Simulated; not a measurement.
# BAs (F-43m) under biaxial strain in the (001) plane, part 2 of 3

Wanted: the shifts of the zone-centre modes of BAs (F-43m) with strain.

DFT PBE, scalar-relativistic, plane waves, PAW; PAW set soft_1.

So far. Step 3 (Tight relaxation): The forces vanish by symmetry and the pressure is 0.000 GPa, within the tolerances set. The cell now holds 13.90 Å³/atom.

## Step 4: Zone-centre response at rest

The modes at rest are the reference of the series, and the response to a field gives the dielectric tensor and the Born charges.

input.yaml reads:

```yaml
crystal:
  lattice:
    - [0.0, 2.4046640114, 2.4046640114]
    - [2.4046640114, 0.0, 2.4046640114]
    - [2.4046640114, 2.4046640114, 0.0]
  atoms:
    - { symbol: B, position: [0.0, 0.0, 0.0] }
    - { symbol: As, position: [0.75, 0.75, 0.75] }
kpoints:
  mp_grid: { grid: [12, 12, 12] }
hamiltonian:
  xc: pbe
  pseudopotentials: { kind: paw, paw: { folder: soft_1 } }
scf:
  occupations: { method: fixed }
output:
  eigenvalues: true
phonons:
  method: dfpt
  dielectric: true
  rigid_motions: translations
```

On the command line:

```
$ dft run input.yaml --threads 4 --pin off --max-ram 10240MiB --backend cpu --events-out ev --progress --plain --runs-dir out
```

Numbers of over 12 decimals in the logs are rounded to 6 here.

What it wrote:

```text
[...]
Crystal: 2 atoms, lattice volume = 27.810 Å³
Basis set: ecut = 420 eV, 537 PW (Γ), exchange–correlation on 48×48×48 points (8 copies of the dense FFT grid, shifted against one another)
Bands: 13, of which v1, the nominal top of the filled ones, is band 9 counted from 1 (8 counted from 0)
Symmetry: 24 space group operations
k-points: 280 of 1728 (irreducible under 4 space group operations, time reversal used)
[...]
SCF iter   1: F=—  HF=-5012.713307 eV  |F-HF|=—  |Δ(HF+E_count)|=         —  Δρ=7.54e-2  dr2=2.06e0  ethr=3.10e-3  ⟨swp⟩=4.4  Hψ=18509  notcnv=0  defer=303
[...]
SCF iter   9: F=-5012.111814 eV  HF=-5012.111814 eV  |F-HF|=0.00e0  |Δ(HF+E_count)|=  4.18e-11  Δρ=5.31e-8  dr2=6.77e-13  ethr=1.00e-12  ⟨swp⟩=6.0  Hψ=15300  notcnv=0
SCF 1 converged in 9 iterations: F = -5012.111814 eV  dr2 = 6.77e-13
[...]
NSCF: frozen V_eff on 1 k-points
DFPT response loops at Γ: preconditioner auto → none (the input reference at scf.mixing.eps_inf says where Resta's filter doesn't serve); β = 0.50; Broyden in place of MSR1
── the response to a field inside a basis, on 12×12×12 k-points: an SCF that follows is theirs, and a resumed run solves both again ──
Bands: 10, of which v1, the nominal top of the filled ones, is band 9 counted from 1 (8 counted from 0)
k-points: 182 of 1728 (irreducible under 6 space group operations, time reversal used)
[...]
Eigensolver: Dense (182 Hₖ)
SCF iter   1: F=—  HF=-5012.111058 eV  |F-HF|=—  |Δ(HF+E_count)|=         —  Δρ=1.15e-4  dr2=9.16e-7  ethr=1.00e-1
[...]
SCF iter   3: F=-5012.111060 eV  HF=-5012.111060 eV  |F-HF|=2.04e-8  |Δ(HF+E_count)|=   4.47e-7  Δρ=1.18e-5  dr2=2.37e-8  ethr=1.67e-9
SCF 1 converged in 3 iterations: F = -5012.111060 eV  dr2 = 2.37e-8
[...]
SCF converged after 9 iterations
Free energy (F): -5012.111814 eV
[...]
Internal energy: -5012.111814 eV  (E = F + TS)
E sigma→0 (E₀):  -5012.111814 eV
Fermi energy:    10.388452 eV
[...]
--- Band table (eV; the first three rows and the last of 280) ---
  k-point 0: bands = [... 5 lower, -4.8297, 10.3885, 10.3885, 10.3885, 13.6430, 13.6430, 13.6430, 14.8022]
  k-point 1: bands = [... 5 lower, -4.7178, 9.3576, 10.1752, 10.1752, 13.7547, 13.9245, 13.9245, 15.4693]
  k-point 2: bands = [... 5 lower, -4.3857, 7.4645, 9.7225, 9.7225, 13.5943, 14.5136, 14.5136, 16.8537]
  k-point 279: bands = [... 5 lower, -0.6068, 2.4289, 5.0302, 5.3202, 15.6488, 16.2166, 17.1596, 17.3075]
--- Phonons (Γ-DFPT): 2 representative perturbations + reference, on 280 of 1728 k-points (Σ response iterations 6) ---
  k mesh reduced under 4 symmetry operations, with k and −k counted as one. Each operation leaves every solved perturbation unchanged. A smaller set is not considered because the run solves the response to a homogeneous field
  ASR residual: 3.581e-5 → 0.000e0 eV/Å²; symmetrization residual: 4.791e-7 eV/Å²
  ASR residual per site (eV/Å²): 3.58e-5 7.76e-6
  Γ frequencies (cm⁻¹): 0.00 0.00 0.00 677.20 677.20 677.20
  ε∞ (high-frequency dielectric tensor):
        9.858622    -0.000000     0.000000
       -0.000000     9.858622     0.000000
        0.000000     0.000000     9.858622
  ε⁰ (static dielectric tensor: ions relaxed, cell fixed):
        9.938155    -0.000000     0.000000
       -0.000000     9.938155     0.000000
        0.000000     0.000000     9.938155
  ε⁰ − ε∞ (ionic part):
        0.079533    -0.000000     0.000000
       -0.000000     0.079533     0.000000
        0.000000     0.000000     0.079533
  softest optical mode at Γ: 677.20 cm⁻¹; the repairs (sum rule, projections) moved no ω² at Γ by more than (0.99 cm⁻¹)²
  Born effective charges Z* (e; rows j = field, columns β = displacement):
    site 0:
        -0.44129    0.00000   -0.00000
        -0.00000   -0.44129   -0.00000
        -0.00000   -0.00000   -0.44129
    site 1:
         0.44129   -0.00000    0.00000
         0.00000    0.44129    0.00000
         0.00000    0.00000    0.44129
  Z* charge neutrality: 1.207e-4 e pre-enforcement
  solved inside a basis spanned on kpoints, on 12×12×12 k-points, its susceptibility summed on 16×16×16: ε∞ is read to err by 2.8e-2, Z* by 1.5e-2 e (field_mesh: kpoints solves on kpoints); Z* is corrected for what the basis lacks
  optical modes at Γ without the LO–TO term, one row a degenerate level:
      ω (cm⁻¹)  modes    IR ((D/Å)²/amu)
        677.20      3             1.4267
  optical modes at Γ + LO–TO along q̂ = [1.0000, 0.0000, 0.0000]:
      ω (cm⁻¹)  modes    IR ((D/Å)²/amu)
        677.20      2             0.9511
        679.93      1             0.4756
  optical modes at Γ + LO–TO along q̂ = [0.0000, 1.0000, 0.0000]:
      ω (cm⁻¹)  modes    IR ((D/Å)²/amu)
        677.20      2             0.9511
        679.93      1             0.4756
  optical modes at Γ + LO–TO along q̂ = [0.0000, 0.0000, 1.0000]:
      ω (cm⁻¹)  modes    IR ((D/Å)²/amu)
        677.20      2             0.9511
        679.93      1             0.4756
```

It took 19 s on 4 threads of Arm Neoverse V2, shared host; peak memory 0.68 GiB.

The column dr2 measures how far the density is from self-consistency, as an energy; F and HF (Harris–Foulkes) agree once it is small.

This step gave:

| Quantity | Value |
| --- | --- |
| sum-rule residual before enforcement | 3.58e-5 eV/Å² |
| miss of the charge sum rule | 1.21e-4 e |
| estimated error of the dielectric tensor | 0.02818 |
| estimated error of the Born charges | 0.01546 e |
| point group | -43m |
| highest optical mode at the zone centre (no LO-TO term) | 677.2 cm⁻¹ |
| lowest optical zone-centre mode | 677.2 cm⁻¹ |
| mean high-frequency dielectric constant | 9.859 |
| largest Born charge (third of the trace) | -0.4413 e |
| mean static dielectric constant | 9.938 |
| top of the zone-centre spectrum with the field | 679.9 cm⁻¹ |

Without the LO-TO term. Patterns of degenerate modes are one choice out of their space. Modes at Γ, with each element's share of the kinetic energy:

| mode | frequency (cm⁻¹) | symmetry | B % | As % |
| --- | --- | --- | --- | --- |
| 1 | 0.0 | acoustic | 13 | 87 |
| 2 | 0.0 | acoustic | 13 | 87 |
| 3 | 0.0 | acoustic | 13 | 87 |
| 4 | 677.2 | T2 | 87 | 13 |
| 5 | 677.2 | T2 | 87 | 13 |
| 6 | 677.2 | T2 | 87 | 13 |

Displacements in mode 4 (677.2 cm⁻¹), the largest set to 1:
```
B1   0.00  0.00  1.00
As2  0.00  0.00 -0.14
```

Optical modes at the zone centre, without and with the macroscopic field of the longitudinal modes; each column is sorted by frequency, so a row need not hold one and the same mode. Modes with and without the field, by row:

| rank among optical modes | no field (cm⁻¹) | q along (1, 0, 0) (cm⁻¹) |
| --- | --- | --- |
| 1 | 677.2 | 677.2 |
| 2 | 677.2 | 677.2 |
| 3 | 677.2 | 679.9 |

Born charge (rows field, columns displacement) (e), principal values of the symmetric part by kind of site:

| atom | atoms with these values | low | middle | high | mean |
| --- | --- | --- | --- | --- | --- |
| B1 | 1 | -0.4413 | -0.4413 | -0.4413 | -0.4413 |
| As2 | 1 | 0.4413 | 0.4413 | 0.4413 | 0.4413 |

In full for As2:

```
0.4413 0.0000 0.0000
0.0000 0.4413 0.0000
0.0000 0.0000 0.4413
```

High-frequency dielectric tensor:

```
9.86 0.00 0.00
0.00 9.86 0.00
0.00 0.00 9.86
```

Static dielectric tensor (ions relaxed, fixed cell):

```
9.94 0.00 0.00
0.00 9.94 0.00
0.00 0.00 9.94
```

Transverse modes. Lines of the infrared spectrum (strongest = 100):

| position (cm⁻¹) | label | relative intensity |
| --- | --- | --- |
| 677 | T2 | 100 |

Before it was imposed, the acoustic sum rule was missed by 3.6e-5 eV/Å² and the charge sum rule by 1.2e-4 e. Small misses are needed for a sound result but don't prove that mesh and cutoff are converged. The lowest optical mode is real, 677 cm⁻¹.

## Step 5: Relaxation of a member: biaxial strain of +4 % in the (001) plane

The cell takes a biaxial strain of +4 % in the (001) plane. The strained lengths are held, while the rest of the cell and the atoms relax.

input.yaml reads:

```yaml
crystal:
  lattice:
    - [0.0, 2.5008505718, 2.3702648018]
    - [2.5008505718, 0.0, 2.3702648018]
    - [2.5008505718, 2.5008505718, 0.0]
  atoms:
    - { symbol: B, position: [0.0, 0.0, 0.0] }
    - { symbol: As, position: [0.75, 0.75, 0.75] }
  conventional_axes: [[-1, 1, 1], [1, -1, 1], [1, 1, -1]]
kpoints:
  mp_grid: { grid: [12, 12, 12] }
hamiltonian:
  xc: pbe
  pseudopotentials: { kind: paw, paw: { folder: soft_1 } }
scf:
  occupations: { method: gaussian, width: 0.02 }
output:
  forces: true
  stress: true
  eigenvalues: true
relax:
  adjacent_minimum: "off"
  f_tol: 0.001
  max_steps: 60
  cell: { stress_tol: 0.01, fix: [a, b, gamma] }
```

What it wrote:

```text
[...]
Crystal: 2 atoms, lattice volume = 29.648 Å³
Basis set: ecut = 420 eV, 583 PW (Γ), exchange–correlation on 48×48×48 points (8 copies of the dense FFT grid, shifted against one another)
Bands: 13, of which v1, the nominal top of the filled ones, is band 9 counted from 1 (8 counted from 0)
Symmetry: 8 space group operations
[...]
k-points: 163 of 1728 (time reversal used)
[...]
k-point 162: bands = [... 5 lower, -1.1425, 1.7191, 5.4294, 5.4294, 10.5979, 10.6275, 20.1856, 20.1856]
--- Relaxed structure (3 steps of the walk, 3 accepted, 1 SCFs on fresh bases) ---
[...]
cell:  # Å, volume = 29.5037 Å³
    - [3.2130706251603057e-19, 2.5008505718, 2.358688]
    - [2.5008505718, 0, 2.358688]
    - [2.5008505718, 2.5008505718, 3.3900893706322644e-19]
  atoms:
    - { symbol: B, position: [0, 0, 0] }
    - { symbol: As, position: [0.75, 0.75, 0.75] }
[key lines of the parts left out:]
SCF converged after 5 iterations
Free energy (F): -5012.035499 eV
Fermi energy:    10.081193 eV
P = ⅓ Tr σ = -6.8677 GPa (-68.677 kbar)
```

It took 5.5 s on 4 threads; peak memory 0.4 GiB.

The steps of the relaxation:

| step | energy less that of the first step (eV) | largest force component (eV/Å) | pressure (GPa) | volume (Å³) |
| --- | --- | --- | --- | --- |
| 1 | 0.0000 | 0.0000 | -7.36 | 29.65 |
| 2 | -0.0005 | 0.0000 | -6.80 | 29.49 |
| 3 | -0.0005 | 0.0000 | -6.86 | 29.50 |
| 4* | -0.0005 | 0.0000 | -6.87 | 29.50 |

Relaxation steps marked * repeat the geometry before them on a plane-wave basis chosen anew for their cell, so energy and pressure can jump there.

The run keeps the 8 symmetry operations that it works with, so distortions that break them were not tested.

| conventional cell, symmetrised | before | after | change |
| --- | --- | --- | --- |
| a (Å) | 3.537 | 3.537 | -0.0 % |
| b (Å) | 3.537 | 3.537 | -0.0 % |
| c (Å) | 4.741 | 4.717 | -0.5 % |
| volume (Å³/atom) | 14.82 | 14.75 | -0.5 % |

Final coordinates:

```xyz
2
Lattice="0.0000 2.5009 2.3587 2.5009 0.0000 2.3587 2.5009 2.5009 0.0000" Properties=species:S:1:pos:R:3 pbc="T T T"
B     0.0000    0.0000    0.0000
As    3.7513    3.7513    3.5380
```

This step gave:

- pressure: -6.868 GPa
- gap on the k-mesh: 0.4651 eV
- volume per atom: 14.75 Å³

The forces vanish by symmetry.

The cell shrank by 0.5 % in volume.

## Step 6: Modes of this member: biaxial strain of +4 % in the (001) plane

The zone-centre modes follow for biaxial strain of +4 % in the (001) plane, with the response to a field.

input.yaml, the sections that differ from step 5:

```yaml
crystal:
  lattice:
    - [0.0, 2.5008505718, 2.3586884949]
    - [2.5008505718, 0.0, 2.3586884949]
    - [2.5008505718, 2.5008505718, 0.0]
  atoms:
    - { symbol: B, position: [0.0, 0.0, 0.0] }
    - { symbol: As, position: [0.75, 0.75, 0.75] }
scf:
  occupations: { method: fixed }
output:
  eigenvalues: true
phonons:
  method: dfpt
  dielectric: true
  rigid_motions: translations
# kpoints, hamiltonian: as in step 5
# relax: removed
```

What it wrote:

```text
[...]
Crystal: 2 atoms, lattice volume = 29.504 Å³
Basis set: ecut = 420 eV, 567 PW (Γ), exchange–correlation on 48×48×48 points (8 copies of the dense FFT grid, shifted against one another)
Bands: 13, of which v1, the nominal top of the filled ones, is band 9 counted from 1 (8 counted from 0)
Symmetry: 8 space group operations
k-points: 868 of 1728 (irreducible under 1 space group operation, time reversal used)
[...]
SCF iter   1: F=—  HF=-5012.536533 eV  |F-HF|=—  |Δ(HF+E_count)|=         —  Δρ=6.79e-2  dr2=1.79e0  ethr=3.10e-3  ⟨swp⟩=4.5  Hψ=57629  notcnv=0  defer=1097
[...]
SCF iter   9: F=-5012.035499 eV  HF=-5012.035499 eV  |F-HF|=0.00e0  |Δ(HF+E_count)|=  5.82e-11  Δρ=2.86e-8  dr2=2.11e-13  ethr=1.00e-12  ⟨swp⟩=6.0  Hψ=47578  notcnv=0
SCF 1 converged in 9 iterations: F = -5012.035499 eV  dr2 = 2.11e-13
[...]
Bands: 10, of which v1, the nominal top of the filled ones, is band 9 counted from 1 (8 counted from 0)
k-points: 468 of 1728 (irreducible under 2 space group operations, time reversal used)
[...]
Eigensolver: Dense (468 Hₖ)
SCF iter   1: F=—  HF=-5012.035047 eV  |F-HF|=—  |Δ(HF+E_count)|=         —  Δρ=1.10e-4  dr2=8.92e-7  ethr=1.00e-1
[...]
SCF iter   3: F=-5012.035049 eV  HF=-5012.035049 eV  |F-HF|=2.02e-8  |Δ(HF+E_count)|=   4.92e-7  Δρ=1.22e-5  dr2=2.85e-8  ethr=1.66e-9
SCF 1 converged in 3 iterations: F = -5012.035049 eV  dr2 = 2.85e-8
[...]
SCF converged after 9 iterations
Free energy (F): -5012.035499 eV
[...]
Internal energy: -5012.035499 eV  (E = F + TS)
E sigma→0 (E₀):  -5012.035499 eV
Fermi energy:    9.848944 eV
[...]
--- Band table (eV; the first three rows and the last of 868) ---
  k-point 0: bands = [... 5 lower, -5.1892, 9.3432, 9.3432, 9.8489, 12.4648, 12.8414, 12.8414, 13.1635]
  k-point 1: bands = [... 5 lower, -5.0832, 8.4625, 9.1363, 9.5279, 12.5481, 12.9691, 13.0907, 14.0043]
  k-point 2: bands = [... 5 lower, -4.7692, 6.6703, 8.6849, 9.1026, 12.3565, 13.4940, 13.5973, 15.4866]
  k-point 867: bands = [... 5 lower, -2.5956, 1.2953, 7.5224, 8.1318, 11.6227, 14.0014, 14.5444, 18.2491]
[...]
k mesh reduced under 1 symmetry operation, with k and −k counted as one. Each operation leaves every solved perturbation unchanged. A smaller set is not considered because the run solves the response to a homogeneous field
  ASR residual: 1.817e-5 → 0.000e0 eV/Å²; symmetrization residual: 8.752e-6 eV/Å²
  ASR residual per site (eV/Å²): 1.82e-5 1.61e-5
  Γ frequencies (cm⁻¹): 0.00 0.00 0.00 631.68 631.68 641.64
  ε∞ (high-frequency dielectric tensor):
       10.604960    -0.000000    -0.000000
       -0.000000    10.604960    -0.000000
       -0.000000    -0.000000     9.618261
  ε⁰ (static dielectric tensor: ions relaxed, cell fixed):
       10.626192    -0.000000    -0.000000
       -0.000000    10.626192    -0.000000
       -0.000000    -0.000000     9.664277
  ε⁰ − ε∞ (ionic part):
        0.021232    -0.000000     0.000000
       -0.000000     0.021232    -0.000000
        0.000000    -0.000000     0.046016
[...]
Born effective charges Z* (e; rows j = field, columns β = displacement):
    site 0:
        -0.21906    0.00000   -0.00000
         0.00000   -0.21906    0.00000
        -0.00000   -0.00000   -0.32758
    site 1:
         0.21906   -0.00000    0.00000
        -0.00000    0.21906   -0.00000
         0.00000    0.00000    0.32758
  Z* charge neutrality: 3.183e-4 e pre-enforcement
[...]
optical modes at Γ without the LO–TO term, one row a degenerate level:
      ω (cm⁻¹)  modes    IR ((D/Å)²/amu)
        631.68      2             0.2344
        641.64      1             0.2621
  optical modes at Γ + LO–TO along q̂ = [1.0000, 0.0000, 0.0000]:
      ω (cm⁻¹)  modes    IR ((D/Å)²/amu)
        631.68      1             0.1172
        632.31      1             0.1172
        641.64      1             0.2621
  optical modes at Γ + LO–TO along q̂ = [0.0000, 1.0000, 0.0000]:
      ω (cm⁻¹)  modes    IR ((D/Å)²/amu)
        631.68      1             0.1172
        632.31      1             0.1172
        641.64      1             0.2621
  optical modes at Γ + LO–TO along q̂ = [0.0000, 0.0000, 1.0000]:
      ω (cm⁻¹)  modes    IR ((D/Å)²/amu)
        631.68      2             0.2344
        643.17      1             0.2621
```

The job ended after 66 s (4 threads; peak memory 1.5 GiB; 4.2 min of CPU time).

Numbers from this step:

* sum-rule residual before enforcement: 1.82e-5 eV/Å²
* miss of the charge sum rule: 3.18e-4 e
* estimated error of the dielectric tensor: 0.02992
* estimated error of the Born charges: 0.01571 e
* point group: -42m
* highest optical mode at the zone centre (no LO-TO term): 641.6 cm⁻¹
* lowest optical zone-centre mode: 631.7 cm⁻¹
* mean high-frequency dielectric constant: 10.28
* largest Born charge (third of the trace): -0.2553 e
* mean static dielectric constant: 10.31
* top of the zone-centre spectrum with the field: 643.2 cm⁻¹

Without the LO-TO term. Patterns of degenerate modes are one choice out of their space. The modes at Γ (shares of kinetic energy by element, %):

| mode | frequency (cm⁻¹) | symmetry | B % | As % |
| --- | --- | --- | --- | --- |
| 1 | 0.0 | acoustic | 13 | 87 |
| 2 | 0.0 | acoustic | 13 | 87 |
| 3 | 0.0 | acoustic | 13 | 87 |
| 4 | 631.7 | E | 87 | 13 |
| 5 | 631.7 | E | 87 | 13 |
| 6 | 641.6 | B2 | 87 | 13 |

Transverse modes. Infrared lines, with heights relative to the strongest:

| position (cm⁻¹) | label | relative intensity |
| --- | --- | --- |
| 632 | E | 89 |
| 642 | B2 | 100 |

Without the LO-TO term the lowest optical mode is real, 632 cm⁻¹, and the highest lies at 641.6 cm⁻¹.

Between step 4 and this run (strain 4 %) the value for the highest optical mode at the zone centre (no LO-TO term) moves from 677 cm⁻¹ to 642 cm⁻¹ (-5 %).

## Step 7: Relaxation of a member: biaxial strain of -4 % in the (001) plane

The cell takes a biaxial strain of -4 % in the (001) plane. The strained lengths are held, while the rest of the cell and the atoms relax.

input.yaml reads:

```yaml
crystal:
  lattice:
    - [0.0, 2.308477451, 2.4389572537]
    - [2.308477451, 0.0, 2.4389572537]
    - [2.308477451, 2.308477451, 0.0]
  atoms:
    - { symbol: B, position: [0.0, 0.0, 0.0] }
    - { symbol: As, position: [0.75, 0.75, 0.75] }
  conventional_axes: [[-1, 1, 1], [1, -1, 1], [1, 1, -1]]
kpoints:
  mp_grid: { grid: [12, 12, 12] }
hamiltonian:
  xc: pbe
  pseudopotentials: { kind: paw, paw: { folder: soft_1 } }
scf:
  occupations: { method: gaussian, width: 0.02 }
output:
  forces: true
  stress: true
  eigenvalues: true
relax:
  adjacent_minimum: "off"
  f_tol: 0.001
  max_steps: 60
  cell: { stress_tol: 0.01, fix: [a, b, gamma] }
```

What it wrote:

```text
[...]
Crystal: 2 atoms, lattice volume = 25.995 Å³
Basis set: ecut = 420 eV, 533 PW (Γ), exchange–correlation on 48×48×48 points (8 copies of the dense FFT grid, shifted against one another)
Bands: 13, of which v1, the nominal top of the filled ones, is band 9 counted from 1 (8 counted from 0)
Symmetry: 8 space group operations
[...]
k-points: 163 of 1728 (time reversal used)
[...]
k-point 162: bands = [... 5 lower, -0.3610, 2.2957, 7.5282, 7.5282, 13.2356, 13.3280, 23.1241, 23.1241]
--- Relaxed structure (3 steps of the walk, 3 accepted, 2 SCFs on fresh bases) ---
[...]
cell:  # Å, volume = 26.1177 Å³
    - [0, 2.308477451, 2.450497]
    - [2.308477451, 0, 2.450497]
    - [2.308477451, 2.308477451, 0]
  atoms:
    - { symbol: B, position: [0, 0, 0] }
    - { symbol: As, position: [0.750000, 0.750000, 0.750000] }
[key lines of the parts left out:]
SCF converged after 4 iterations
Free energy (F): -5012.020700 eV
Fermi energy:    11.930354 eV
P = ⅓ Tr σ = 9.3396 GPa (93.396 kbar)
```

The job ended after 6.5 s (4 threads; peak memory 0.39 GiB).

Step by step:

| step | energy less that of the first step (eV) | largest force component (eV/Å) | pressure (GPa) | volume (Å³) |
| --- | --- | --- | --- | --- |
| 1 | 0.0000 | 0.0000 | 10.14 | 25.99 |
| 2 | -0.0005 | 0.0000 | 9.34 | 26.12 |
| 3* | -0.0006 | 0.0000 | 9.34 | 26.12 |
| 4 | -0.0006 | 0.0000 | 9.34 | 26.12 |
| 5* | -0.0006 | 0.0000 | 9.34 | 26.12 |

Relaxation steps marked * repeat the geometry before them on a plane-wave basis chosen anew for their cell, so energy and pressure can jump there.

Forces are held to the 8 operations that the run works with; a distortion that breaks them can't arise in this run.

| conventional cell, symmetrised | before | after | change |
| --- | --- | --- | --- |
| a (Å) | 3.265 | 3.265 | +0.0 % |
| b (Å) | 3.265 | 3.265 | +0.0 % |
| c (Å) | 4.878 | 4.901 | +0.5 % |
| volume (Å³/atom) | 13.00 | 13.06 | +0.5 % |

The relaxed structure:

```cif
data_structure
_symmetry_space_group_name_H-M 'P 1'
_symmetry_Int_Tables_number 1
_cell_length_a 3.3666
_cell_length_b 3.3666
_cell_length_c 3.2647
_cell_angle_alpha 60.997
_cell_angle_beta 60.997
_cell_angle_gamma 58.007
_cell_volume 26.12
loop_
_atom_site_label
_atom_site_type_symbol
_atom_site_fract_x
_atom_site_fract_y
_atom_site_fract_z
_atom_site_occupancy
B1 B 0.00000 0.00000 0.00000 1
As2 As 0.75000 0.75000 0.75000 1
```

This step gave:

* pressure: 9.340 GPa
* gap on the k-mesh: 0.6831 eV
* volume per atom: 13.06 Å³

The forces vanish by symmetry.

(Continued in part 3 of 3.)

[Logs are printed without paths, hosts, clocks, repeated set-up lines and the standing remarks that a program may print on its own settings, such as how far it seeks lower states.]

[Hosts, paths, dates, database ids (printed as entryN), source tags and the programs' standing remarks are cut or masked in the printed files.]
